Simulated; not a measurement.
# O_i (6-fold void) (0) in a 56-atom cell of Na2MoO4 (Fd-3m)

One charge state (0) of a self-interstitial in Na2MoO4 (Fd-3m), run in a cell of 56 host atoms with 1 O put in.

Method: plane-wave PAW DFT, PBEsol; relaxation and single points of a defect supercell.

## Step 1: Starting point

The cell holds 57 atoms: 16 Na, 8 Mo and 33 O. Its edges and angles: a = 9.086 Å, b = 9.086 Å, c = 9.086 Å, α = 90.0°, β = 90.0°, γ = 90.0°. It derives from Na2MoO4 (space group Fd-3m). Nearest the centre at fractional (0.397, 0.625, 0.353): O57 at 0.00 Å, O36 at 1.98 Å, O54 at 1.98 Å, Mo20 at 1.99 Å, Mo22 at 1.99 Å, O26 at 2.19 Å, O49 at 2.19 Å, O30 at 2.37 Å.

The host's dielectric constants go in as inputs: 2.94 for the electrons alone, 6.43 with the ions, from a response run on this crystal (DFPT, PBEsol) at that run's own cell.

The cell's shortest repeat is 9.1 Å.

The total moment is held at 2 μB.

## Step 2: Relaxing the atoms, PBEsol

Each atom starts 0.05 Å or so off its site in a random direction: a symmetric start keeps its symmetry, and would miss off-centre moves and Jahn–Teller distortions. Forces are taken at one point at (¼, ¼, ¼). The moment is locked at 2 μB to get this spin state; other moments, where tried, are runs of their own.

Input file q0_M2.relax/input.yaml:

```yaml
crystal:
  lattice:
    - [9.08573038, 0.0, 0.0]
    - [0.0, 9.08573038, 0.0]
    - [0.0, 0.0, 9.08573038]
  atoms:
    - { symbol: Na, position: [0.125, 0.125, 0.125] }
    - { symbol: Na, position: [0.125, 0.625, 0.625] }
    - { symbol: Na, position: [0.625, 0.125, 0.625] }
    - { symbol: Na, position: [0.625, 0.625, 0.125] }
    - { symbol: Na, position: [0.125, 0.375, 0.375] }
    - { symbol: Na, position: [0.125, 0.875, 0.875] }
    - { symbol: Na, position: [0.625, 0.375, 0.875] }
    - { symbol: Na, position: [0.625, 0.875, 0.375] }
    - { symbol: Na, position: [0.375, 0.375, 0.125] }
    - { symbol: Na, position: [0.375, 0.875, 0.625] }
    - { symbol: Na, position: [0.875, 0.375, 0.625] }
    - { symbol: Na, position: [0.875, 0.875, 0.125] }
    - { symbol: Na, position: [0.375, 0.125, 0.375] }
    - { symbol: Na, position: [0.375, 0.625, 0.875] }
    - { symbol: Na, position: [0.875, 0.125, 0.875] }
    - { symbol: Na, position: [0.875, 0.625, 0.375] }
    - { symbol: Mo, position: [0.0, 0.0, 0.5] }
    - { symbol: Mo, position: [0.0, 0.5, 0.0] }
    - { symbol: Mo, position: [0.5, 0.0, 0.0] }
    - { symbol: Mo, position: [0.5, 0.5, 0.5] }
    - { symbol: Mo, position: [0.25, 0.25, 0.75] }
    - { symbol: Mo, position: [0.25, 0.75, 0.25] }
    - { symbol: Mo, position: [0.75, 0.25, 0.25] }
    - { symbol: Mo, position: [0.75, 0.75, 0.75] }
    - { symbol: O, position: [0.36275759, 0.36275759, 0.86275759] }
    - { symbol: O, position: [0.36275759, 0.86275759, 0.36275759] }
    - { symbol: O, position: [0.86275759, 0.36275759, 0.36275759] }
    - { symbol: O, position: [0.86275759, 0.86275759, 0.86275759] }
    - { symbol: O, position: [0.38724241, 0.11275759, 0.11275759] }
    - { symbol: O, position: [0.38724241, 0.61275759, 0.61275759] }
    - { symbol: O, position: [0.88724241, 0.11275759, 0.61275759] }
    - { symbol: O, position: [0.88724241, 0.61275759, 0.11275759] }
    - { symbol: O, position: [0.11275759, 0.11275759, 0.38724241] }
    - { symbol: O, position: [0.11275759, 0.61275759, 0.88724241] }
    - { symbol: O, position: [0.61275759, 0.11275759, 0.88724241] }
    - { symbol: O, position: [0.61275759, 0.61275759, 0.38724241] }
    - { symbol: O, position: [0.11275759, 0.38724241, 0.11275759] }
    - { symbol: O, position: [0.11275759, 0.88724241, 0.61275759] }
    - { symbol: O, position: [0.61275759, 0.38724241, 0.61275759] }
    - { symbol: O, position: [0.61275759, 0.88724241, 0.11275759] }
    - { symbol: O, position: [0.13724241, 0.13724241, 0.86275759] }
    - { symbol: O, position: [0.13724241, 0.63724241, 0.36275759] }
    - { symbol: O, position: [0.63724241, 0.13724241, 0.36275759] }
    - { symbol: O, position: [0.63724241, 0.63724241, 0.86275759] }
    - { symbol: O, position: [0.13724241, 0.36275759, 0.63724241] }
    - { symbol: O, position: [0.13724241, 0.86275759, 0.13724241] }
    - { symbol: O, position: [0.63724241, 0.36275759, 0.13724241] }
    - { symbol: O, position: [0.63724241, 0.86275759, 0.63724241] }
    - { symbol: O, position: [0.38724241, 0.38724241, 0.38724241] }
    - { symbol: O, position: [0.38724241, 0.88724241, 0.88724241] }
    - { symbol: O, position: [0.88724241, 0.38724241, 0.88724241] }
    - { symbol: O, position: [0.88724241, 0.88724241, 0.38724241] }
    - { symbol: O, position: [0.36275759, 0.13724241, 0.63724241] }
    - { symbol: O, position: [0.36275759, 0.63724241, 0.13724241] }
    - { symbol: O, position: [0.86275759, 0.13724241, 0.13724241] }
    - { symbol: O, position: [0.86275759, 0.63724241, 0.63724241] }
    - { symbol: O, position: [0.397476, 0.625, 0.352524] }
  host:
    repeats: [1, 1, 1]
    atoms:
      - { symbol: Na, position: [0.125, 0.125, 0.125] }
      - { symbol: Na, position: [0.125, 0.625, 0.625] }
      # ... 54 more atoms of the perfect host
basis:
  ecutwfc: 420
  xc_grid: 2
hamiltonian:
  xc: pbesol
kpoints:
  mp_grid: { grid: [1, 1, 1], shift: [0.25, 0.25, 0.25] }
magnetization:
  spin_polarized: true
  initial_magnetization: 2
  spin_locking: { lock_magnetization: hard }
scf:
  occupations: { method: fixed }
  max_iter: 100
output:
  forces: true
  charged_corrections:
    epsilon: 2.94
    static_epsilon: 6.43
    defect_position: [0.397476, 0.625, 0.352524]
relax:
  f_tol: 0.02
  max_steps: 80
  random_displacement: { amplitude: 0.05, seed: 7895 }
checkpoint:
  write: "../q0_M2.relax.run"
  compress: false
  write_wavefunctions: true
  write_every: 100000
```

Run with:

```
dft run input.yaml --threads 4 --pin off --max-ram 7536MiB --backend cpu --events-out ev --progress --plain --runs-dir out
```

Numbers of over 12 decimals in the logs are rounded to 6 here.

The program printed:

```text
[... repeated set-up lines and file paths are left out, and long positions are rounded to six places ...]
Engine: dft, aarch64-unknown-linux-gnu
Pseudopotentials: kind: paw
Pseudopotential: Na, paw, valence charge 9, recommended cutoff 420 eV (normal), Na.paw
Pseudopotential: Mo, paw, valence charge 14, recommended cutoff 420 eV (normal), Mo.paw
Pseudopotential: O, paw, valence charge 6, recommended cutoff 420 eV (normal), O.paw
Functional definition: PBEsol
  exchange = pbesol_x
  correlation = pbesol_c
Crystal: 57 atoms, lattice volume = 750.032 Å³
Basis set: ecut = 420 eV, 14771 PW (Γ), exchange–correlation on 128×128×128 points (8 copies of the dense FFT grid, shifted against one another)
Bands: 285, of which v1, the nominal top of the filled ones, is band 227 counted from 1 (226 counted from 0)
Symmetry: 1 space group operations
k-points: 1
Non-local potential: Na, projectors of the file, l = 0: 3, l = 1: 2, l = 2: 1
Non-local potential: Mo, projectors of the file, l = 0: 3, l = 1: 2, l = 2: 2, l = 3: 1
Non-local potential: O, projectors of the file, l = 0: 2, l = 1: 2, l = 2: 1
PAW form: soft (Blöchl's): semilocal exchange-correlation on the pseudo side does not see the compensation charge
PAW frozen core: Na, regenerated for the run's functional, and the local potential with it (the file was generated under x = pbe(κ = 0.804, μ = 0.219515), c = pbe(β = 0.066725))
PAW frozen core: Mo, regenerated for the run's functional, and the local potential with it (the file was generated under x = pbe(κ = 0.804, μ = 0.219515), c = pbe(β = 0.066725))
PAW frozen core: O, regenerated for the run's functional, and the local potential with it (the file was generated under x = pbe(κ = 0.804, μ = 0.219515), c = pbe(β = 0.066725))
PAW one-centre angular grid: Na, 110 points (default); XC on 64 Gauss nodes
PAW one-centre angular grid: Mo, 590 points (default); XC on 64 Gauss nodes
PAW one-centre angular grid: O, 110 points (default); XC on 64 Gauss nodes
Initial density: superposition of atomic densities (chi_scale 0.1, normalization cell, long waves kept (reshape's long-wave potential 0.30 eV rms))
Starting moments: Σ|m| = 2 μB on 57 of 57 sites
Initial wavefunctions: pseudopotential atomic-orbital guess
Functional: x = pbesol(κ = 0.804, μ = 0.123457), c = pbesol(β = 0.046)
SCF iter   1: F=—  HF=-81378.298940 eV  |F-HF|=—  |Δ(HF+E_count)|=         —  Δρ=6.57e-2 (↑5.76e-2 ↓6.57e-2)  dr2=1.96e2  dr2_m=2.05e0  M=2.000 μB ∫|m|=2.124 μB  β_m=0.30  ethr=3.10e-3  ⟨swp⟩=5.0  Hψ=1488  notcnv=0  defer=106
preconditioner: auto → Resta (q_TF=auto, 2.509 Å⁻¹)  ε∞=4.0  [insulator: Δε(μ)=1.020 eV  Ē_g=12.771 eV  n_scr=202 (ndim 8)  ℏωp=21.9 eV  f_vac=0.000  ε∞_Penn≈4.0]
spin=Collinear: Resta preconditioning applied to the charge; magnetization (m = ρ↑ − ρ↓) channel mixes plain (no charge-response kernel on spin).
SCF iter   2: F=—  HF=-81341.147852 eV  |F-HF|=—  |Δ(HF+E_count)|=    3.72e1  Δρ=3.39e-2 (↑3.12e-2 ↓3.39e-2)  dr2=4.24e1  dr2_m=9.24e-1  M=2.000 μB ∫|m|=2.169 μB  β_m=0.40  ethr=3.10e-3  ⟨swp⟩=3.0  Hψ=1034  notcnv=0  defer=105
SCF iter   3: F=—  HF=-81330.436779 eV  |F-HF|=—  |Δ(HF+E_count)|=    1.07e1  Δρ=1.60e-2 (↑1.40e-2 ↓1.60e-2)  dr2=6.55e0  dr2_m=2.89e-1  M=2.000 μB ∫|m|=2.145 μB  β_m=0.53  ethr=3.10e-3  ⟨swp⟩=2.0  Hψ=977  notcnv=0  defer=106
SCF iter   4: F=—  HF=-81328.595126 eV  |F-HF|=—  |Δ(HF+E_count)|=    1.84e0  Δρ=1.04e-2 (↑7.00e-3 ↓1.04e-2)  dr2=2.55e0  dr2_m=6.90e-2  M=2.000 μB ∫|m|=2.139 μB  β_m=0.53  ethr=1.44e-3  ⟨swp⟩=2.5  Hψ=776  notcnv=0  defer=105
SCF iter   5: F=—  HF=-81328.208979 eV  |F-HF|=—  |Δ(HF+E_count)|=   3.86e-1  Δρ=6.10e-3 (↑3.91e-3 ↓6.10e-3)  dr2=8.04e-1  dr2_m=2.23e-2  M=2.000 μB ∫|m|=2.152 μB  β_m=0.51  ethr=5.61e-4  ⟨swp⟩=2.5  Hψ=882  notcnv=0  defer=108
SCF iter   6: F=—  HF=-81328.099202 eV  |F-HF|=—  |Δ(HF+E_count)|=   1.10e-1  Δρ=1.91e-3 (↑1.72e-3 ↓1.91e-3)  dr2=1.03e-1  dr2_m=4.52e-4  M=2.000 μB ∫|m|=2.154 μB  β_m=0.50  ethr=1.77e-4  ⟨swp⟩=3.0  Hψ=733  notcnv=0  defer=112
SCF iter   7: F=—  HF=-81328.092919 eV  |F-HF|=—  |Δ(HF+E_count)|=   6.28e-3  Δρ=9.73e-4 (↑8.05e-4 ↓9.73e-4)  dr2=1.78e-2  dr2_m=6.36e-4  M=2.000 μB ∫|m|=2.154 μB  β_m=0.61  ethr=2.27e-5  ⟨swp⟩=2.5  Hψ=735  notcnv=0  defer=112
SCF iter   8: F=—  HF=-81328.100074 eV  |F-HF|=—  |Δ(HF+E_count)|=   7.16e-3  Δρ=6.71e-4 (↑5.07e-4 ↓6.71e-4)  dr2=1.02e-2  dr2_m=2.10e-4  M=2.000 μB ∫|m|=2.155 μB  β_m=0.51  ethr=3.93e-6  ⟨swp⟩=2.5  Hψ=801  notcnv=0  defer=112
SCF iter   9: F=—  HF=-81328.099625 eV  |F-HF|=—  |Δ(HF+E_count)|=   4.49e-4  Δρ=1.74e-4 (↑1.37e-4 ↓1.74e-4)  dr2=7.25e-4  dr2_m=1.96e-5  M=2.000 μB ∫|m|=2.156 μB  β_m=0.57  ethr=2.24e-6  ⟨swp⟩=2.0  Hψ=731  notcnv=0  defer=112
SCF iter  10: F=—  HF=-81328.101559 eV  |F-HF|=—  |Δ(HF+E_count)|=   1.93e-3  Δρ=8.50e-5 (↑7.74e-5 ↓8.50e-5)  dr2=1.52e-4  dr2_m=3.08e-6  M=2.000 μB ∫|m|=2.156 μB  β_m=0.62  ethr=1.60e-7  ⟨swp⟩=2.0  Hψ=799  notcnv=0  defer=112
SCF iter  11: F=—  HF=-81328.101612 eV  |F-HF|=—  |Δ(HF+E_count)|=   5.26e-5  Δρ=5.01e-5 (↑4.06e-5 ↓5.01e-5)  dr2=5.45e-5  dr2_m=8.45e-7  M=2.000 μB ∫|m|=2.156 μB  β_m=0.63  ethr=3.35e-8  ⟨swp⟩=2.0  Hψ=729  notcnv=0  defer=112
SCF iter  12: F=—  HF=-81328.101627 eV  |F-HF|=—  |Δ(HF+E_count)|=   1.51e-5  Δρ=3.01e-5 (↑2.57e-5 ↓3.01e-5)  dr2=2.75e-5  dr2_m=3.20e-7  M=2.000 μB ∫|m|=2.156 μB  β_m=0.53  ethr=1.20e-8  ⟨swp⟩=2.0  Hψ=729  notcnv=0  defer=112
SCF iter  13: F=-81328.101626 eV  HF=-81328.101626 eV  |F-HF|=8.53e-9  |Δ(HF+E_count)|=   6.73e-7  Δρ=7.06e-6 (↑6.70e-6 ↓7.06e-6)  dr2=1.45e-6  dr2_m=1.68e-8  M=2.000 μB ∫|m|=2.156 μB  ethr=2.20e-9  ⟨swp⟩=2.0  Hψ=1707  notcnv=0
SCF 1 converged in 13 iterations: F = -81328.101626 eV  dr2 = 1.45e-6
  greatest PAW one-centre occupation: 0.999 electrons in one spin orbital (limit 2), on the Na atom at site 13 (counted from 0), in its partial waves of l = 0
relax step   1: F+E_penalty+E_count = -81328.10162603 eV  Δ(F+E_penalty+E_count) = +0.000e0 eV  max|allowed force component| = 4.756e0 eV/Å  Δτ_max = 0.0000 Å  (13 SCF iters, dr2 threshold 1.00e-5 eV, accepted)
[... the SCF cycles and remarks between the steps are left out from here to the last step ...]
relax step   2: F+E_penalty+E_count = -81330.19640017 eV  Δ(F+E_penalty+E_count) = -2.095e0 eV  max|allowed force component| = 1.107e0 eV/Å  Δτ_max = 0.1977 Å  (8 SCF iters, dr2 threshold 1.00e-4 eV, accepted)
relax step   3: F+E_penalty+E_count = -81330.46864855 eV  Δ(F+E_penalty+E_count) = -2.722e-1 eV  max|allowed force component| = 8.915e-1 eV/Å  Δτ_max = 0.2000 Å  (8 SCF iters, dr2 threshold 7.66e-5 eV, accepted)
[...]
relax step   9: F+E_penalty+E_count = -81330.85877558 eV  Δ(F+E_penalty+E_count) = -1.441e-2 eV  max|allowed force component| = 6.706e-1 eV/Å  Δτ_max = 0.1000 Å  (13 SCF iters, accepted)
relax step  10: F+E_penalty+E_count = -81330.85434026 eV  Δ(F+E_penalty+E_count) = +4.435e-3 eV  max|allowed force component| = 4.301e-1 eV/Å  Δτ_max = 0.1000 Å  (7 SCF iters, dr2 threshold 1.00e-4 eV, rejected (line search))
relax step  11: F+E_penalty+E_count = -81330.88712131 eV  Δ(F+E_penalty+E_count) = -2.835e-2 eV  max|allowed force component| = 6.806e-2 eV/Å  Δτ_max = 0.0485 Å  (11 SCF iters, accepted)
relax step  12: F+E_penalty+E_count = -81330.88701000 eV  Δ(F+E_penalty+E_count) = +1.113e-4 eV  max|allowed force component| = 9.670e-2 eV/Å  Δτ_max = 0.0500 Å  (10 SCF iters, rejected (line search))
relax step  13: F+E_penalty+E_count = -81330.88892342 eV  Δ(F+E_penalty+E_count) = -1.802e-3 eV  max|allowed force component| = 4.289e-2 eV/Å  Δτ_max = 0.0232 Å  (10 SCF iters, accepted)
relax step  14: F+E_penalty+E_count = -81330.88905670 eV  Δ(F+E_penalty+E_count) = -1.333e-4 eV  max|allowed force component| = 2.025e-2 eV/Å  Δτ_max = 0.0250 Å  (9 SCF iters, accepted)
SCF iter   1: F=—  HF=-81330.887226 eV  |F-HF|=—  |Δ(HF+E_count)|=         —  Δρ=3.52e-4 (↑1.94e-4 ↓3.52e-4)  dr2=5.24e-4  dr2_m=3.51e-4  M=2.000 μB ∫|m|=2.260 μB  β_m=0.30  ethr=7.35e-7  ⟨swp⟩=4.0  Hψ=1178  notcnv=0  defer=112
SCF iter   2: F=—  HF=-81330.887289 eV  |F-HF|=—  |Δ(HF+E_count)|=   6.32e-5  Δρ=2.36e-4 (↑1.47e-4 ↓2.36e-4)  dr2=1.49e-4  dr2_m=1.78e-4  M=2.000 μB ∫|m|=2.259 μB  β_m=0.49  ethr=1.15e-7  ⟨swp⟩=2.0  Hψ=838  notcnv=0  defer=104
SCF iter   3: F=—  HF=-81330.887390 eV  |F-HF|=—  |Δ(HF+E_count)|=   1.00e-4  Δρ=1.32e-4 (↑6.65e-5 ↓1.32e-4)  dr2=1.47e-4  dr2_m=4.04e-5  M=2.000 μB ∫|m|=2.259 μB  β_m=0.51  ethr=3.29e-8  ⟨swp⟩=2.0  Hψ=794  notcnv=0  defer=104
SCF iter   4: F=—  HF=-81330.887396 eV  |F-HF|=—  |Δ(HF+E_count)|=   6.65e-6  Δρ=2.33e-5 (↑1.85e-5 ↓2.33e-5)  dr2=9.88e-6  dr2_m=7.80e-7  M=2.000 μB ∫|m|=2.259 μB  β_m=0.46  ethr=3.25e-8  ⟨swp⟩=2.0  Hψ=728  notcnv=0  defer=104
SCF iter   5: F=—  HF=-81330.889207 eV  |F-HF|=—  |Δ(HF+E_count)|=   1.81e-3  Δρ=1.09e-5 (↑8.90e-6 ↓1.09e-5)  dr2=9.05e-7  dr2_m=3.34e-7  M=2.000 μB ∫|m|=2.259 μB  β_m=0.65  ethr=2.18e-9  ⟨swp⟩=2.0  Hψ=728  notcnv=0  defer=104
SCF iter   6: F=—  HF=-81330.889207 eV  |F-HF|=—  |Δ(HF+E_count)|=   4.61e-7  Δρ=7.89e-6 (↑3.71e-6 ↓7.89e-6)  dr2=9.01e-7  dr2_m=8.26e-8  M=2.000 μB ∫|m|=2.259 μB  β_m=0.56  ethr=1.99e-10  ⟨swp⟩=2.0  Hψ=870  notcnv=0  defer=104
iter 7 did not close the SCF: its close was put off for a magnetic moment that had not settled (scf_convergence_deferred on its scf_iter line)
SCF iter   7: F=-81330.889207 eV  HF=-81330.889207 eV  |F-HF|=1.32e-8  |Δ(HF+E_count)|=   7.03e-8  Δρ=1.81e-6 (↑1.81e-6 ↓1.38e-6)  dr2=4.56e-8  dr2_m=6.56e-9  M=2.000 μB ∫|m|=2.259 μB  β_m=0.61  ethr=2.20e-11  ⟨swp⟩=2.0  Hψ=1760  notcnv=0
SCF iter   8: F=-81330.889207 eV  HF=-81330.889207 eV  |F-HF|=1.71e-8  |Δ(HF+E_count)|=   1.08e-8  Δρ=1.34e-6 (↑6.83e-7 ↓1.34e-6)  dr2=2.60e-8  dr2_m=2.48e-9  M=2.000 μB ∫|m|=2.259 μB  ethr=1.00e-11  ⟨swp⟩=1.0  Hψ=1306  notcnv=0
SCF 15 converged in 8 iterations: F = -81330.889207 eV  dr2 = 2.60e-8
relax step  15: F+E_penalty+E_count = -81330.88920693 eV  Δ(F+E_penalty+E_count) = -1.502e-4 eV  max|allowed force component| = 5.511e-3 eV/Å  Δτ_max = 0.0070 Å  (8 SCF iters, accepted)
NSCF: frozen V_eff on 1 k-points
the band table was solved once a step of the walk had ended and its energy, with any forces and stress, was formed, with the checks that follow a solve (2268 applications of the Hamiltonian). They found nothing against the state; [...]
SCF converged after 8 iterations
Stability checked in part: among states of this total moment the steps that led to this state did not find it unstable. No probe was made; neither looks for a lower state of another moment (fixed_total_moment; see scf.lower_state_search)
Magnetization: 2.0000 μB (228.0000 up, 226.0000 down)
Absolute magnetization: 2.2618 μB (∫|ρ↑−ρ↓|, with the PAW one-centre terms)
Spin contamination: 0.0135 ħ² per cell (⟨S²⟩ above its minimum at these occupations)
Per-site moments (μB) at R_I (Å): [(0.00030546, 0.982725), (2.1864792885752337e-5, 0.968503), (0.000105069, 0.975667), [... 54 left out ...]
Free energy (F): -81330.889207 eV
Harris-Foulkes:  -81330.889207 eV  (|F-HF|=1.71e-8)
Internal energy: -81330.889207 eV  (E = F + TS)
E sigma→0 (E₀):  -81330.889207 eV
Fermi energy:    5.032280 (↑ 5.032280, ↓ 4.647513) eV
--- Per-component energies (eV) ---
  E_band       = -5519.516164
  E_kinetic    = 11193.101653
  E_local      = -41894.938812  (includes V_loc(G=0)·N_el)
  E_nonlocal   = 4591.787560
  E_hartree    = 14609.806010
  E_xc         = -4462.973236
  E_vxc        = -5685.816653  (∫ρ·V_xc dr)
  E_paw        = -34218.151471  (= ΣΔE_a)
  E_vpaw       = -2943.344078  (= ΣTr[D̂ρ^β])
  E_aug_tail   = 0.082252  (compensation charges beyond the density's cutoff)
  E_ewald      = -31153.317160
  E_core_change = 3.713996  (= ΣΔE_core)
  E_smearing   = -0.000000  (= −TS)
  E_closure    = -0.000000  (closes the sum)
  Σ components = -81330.889207   (vs F -81330.889207, Δ=0.00e0)
--- Forces (eV/Å), atoms counted from 1 ---
  atom   1  Na     0.00044459     0.00124135     0.00078771
  atom   2  Na     0.00162175     0.00093000    -0.00054581
  [... 1 atom left out ...]
  atom   4  Na     0.00014256     0.00075160     0.00031817
  [... 15 atoms left out ...]
  atom  20  Mo     0.00102927     0.00293140    -0.00056621
  [... 1 atom left out ...]
  atom  22  Mo     0.00456816    -0.00012827    -0.00415646
  [... 3 atoms left out ...]
  atom  26  O      0.00125900    -0.00279779     0.00071790
  [... 3 atoms left out ...]
  atom  30  O      0.00312558    -0.00332902    -0.00253427
  [... 5 atoms left out ...]
  atom  36  O     -0.00361829    -0.00374834     0.00428718
  [... 5 atoms left out ...]
  atom  42  O     -0.00332484    -0.00310690     0.00296482
  [... 6 atoms left out ...]
  atom  49  O      0.00217152     0.00125685     0.00264682
  [... 4 atoms left out ...]
  atom  54  O     -0.00070662    -0.00075596     0.00233405
  [... 2 atoms left out ...]
  atom  57  O     -0.00048989     0.00246556    -0.00079523
  max |Σ_I F_I| component: 3.59e-4 eV/Å
--- Band table (eV) ---
  k-point 0 ↑: bands = ["-56.1253", "-56.0307", "-55.8814", "-55.8795", [... 277 left out ...] "14.4988", "14.5768", "14.7877", "14.8547"]
  k-point 0 ↓: bands = ["-56.1408", "-56.0617", "-55.8815", "-55.8797", [... 277 left out ...] "14.5115", "14.6029", "14.8046", "14.8682"]
--- Relaxed structure (15 steps of the walk, 12 accepted, 0 SCFs on fresh bases) ---
  F+E_penalty+E_count = -81330.88920693 eV   max|allowed force component| = 5.511e-3 eV/Å
  atoms:
    - { symbol: Na, position: [0.123329, 0.123717, 0.125849] }
    - { symbol: Na, position: [0.124213, 0.622828, 0.628151] }
    [... 1 atom left out ...]
    - { symbol: Na, position: [0.626827, 0.625091, 0.123921] }
    [... 15 atoms left out ...]
    - { symbol: Mo, position: [0.493246, 0.497669, 0.499951] }
    [... 1 atom left out ...]
    - { symbol: Mo, position: [0.253440, 0.747862, 0.252843] }
    [... 3 atoms left out ...]
    - { symbol: O, position: [0.344914, 0.883369, 0.365352] }
    [... 3 atoms left out ...]
    - { symbol: O, position: [0.384635, 0.611627, 0.615393] }
    [... 5 atoms left out ...]
    - { symbol: O, position: [0.658472, 0.578121, 0.412787] }
    [... 5 atoms left out ...]
    - { symbol: O, position: [0.142565, 0.634990, 0.365123] }
    [... 6 atoms left out ...]
    - { symbol: O, position: [0.382804, 0.383021, 0.387480] }
    [... 4 atoms left out ...]
    - { symbol: O, position: [0.349485, 0.634684, 0.119159] }
    [... 2 atoms left out ...]
    - { symbol: O, position: [0.468782, 0.668395, 0.333225] }
```

The job ended after 8.6 min (4 threads of Arm Neoverse N1, shared host; peak memory 2.5 GiB; 34 min of CPU time).

The steps of the relaxation:

| step | energy less that of the first step (eV) | largest force component (eV/Å) |
| --- | --- | --- |
| 1 | 0.0000 | 4.7564 |
| 2 | -2.0948 | 1.1074 |
| 3 | -2.3670 | 0.8915 |
| 4 | -2.5272 | 0.6732 |
| 5 | -2.6433 | 0.6328 |
| 6 | -2.7178 | 0.6917 |
| 7 | -2.7427 | 0.6284 |
| 8 | -2.7281 | 0.4768 |
| 9 | -2.7571 | 0.6706 |
| 10 | -2.7527 | 0.4301 |
| 11 | -2.7855 | 0.0681 |
| 12 | -2.7854 | 0.0967 |
| 13 | -2.7873 | 0.0429 |
| 14 | -2.7874 | 0.0203 |
| 15 | -2.7876 | 0.0055 |

Relaxation steps 8, 10, 12 were tried and not accepted.

The atoms that moved most (Å, from the sites as typed, ahead of the random displacement, the mean shift of all atoms taken out):

| atom | dx | dy | dz | length |
| --- | --- | --- | --- | --- |
| O57 | 0.646 | 0.397 | -0.172 | 0.777 |
| O36 | 0.413 | -0.312 | 0.235 | 0.569 |
| O26 | -0.164 | 0.190 | 0.027 | 0.252 |
| O54 | -0.123 | -0.021 | -0.161 | 0.204 |
| O39 | -0.155 | -0.059 | 0.053 | 0.174 |
| Na16 | 0.163 | 0.036 | -0.034 | 0.170 |
| Na11 | -0.077 | 0.015 | -0.022 | 0.082 |
| O46 | -0.010 | -0.055 | 0.037 | 0.067 |

The largest force component ends at 0.0055 eV/Å, within the tolerance of 0.02 eV/Å. The energy fell by 2.79 eV, counted from the randomly displaced start.

Neighbours of O57 at the end:

| atom | distance (Å) |
| --- | --- |
| O36 | 2.041 |
| Mo20 | 2.180 |
| Mo22 | 2.210 |
| O54 | 2.248 |
| O26 | 2.273 |
| Na8 | 2.396 |
| Na4 | 2.415 |
| O30 | 2.725 |
| O49 | 2.752 |

(Part 1 of 2 ends here.)

[Logs are printed without paths, hosts, clocks, repeated set-up lines and the standing remarks that a program may print on its own settings, such as how far it seeks lower states.]

[Hosts, paths, dates, database ids (printed as entryN), source tags and the programs' standing remarks are cut or masked in the printed files.]

[A defect's name tells the site on which it was built; relaxed atoms can leave that site.]

[For some hosts the program warned that the k-mesh of the response run may be too coarse for force constants and the static dielectric constant; such warnings are not shown here.]
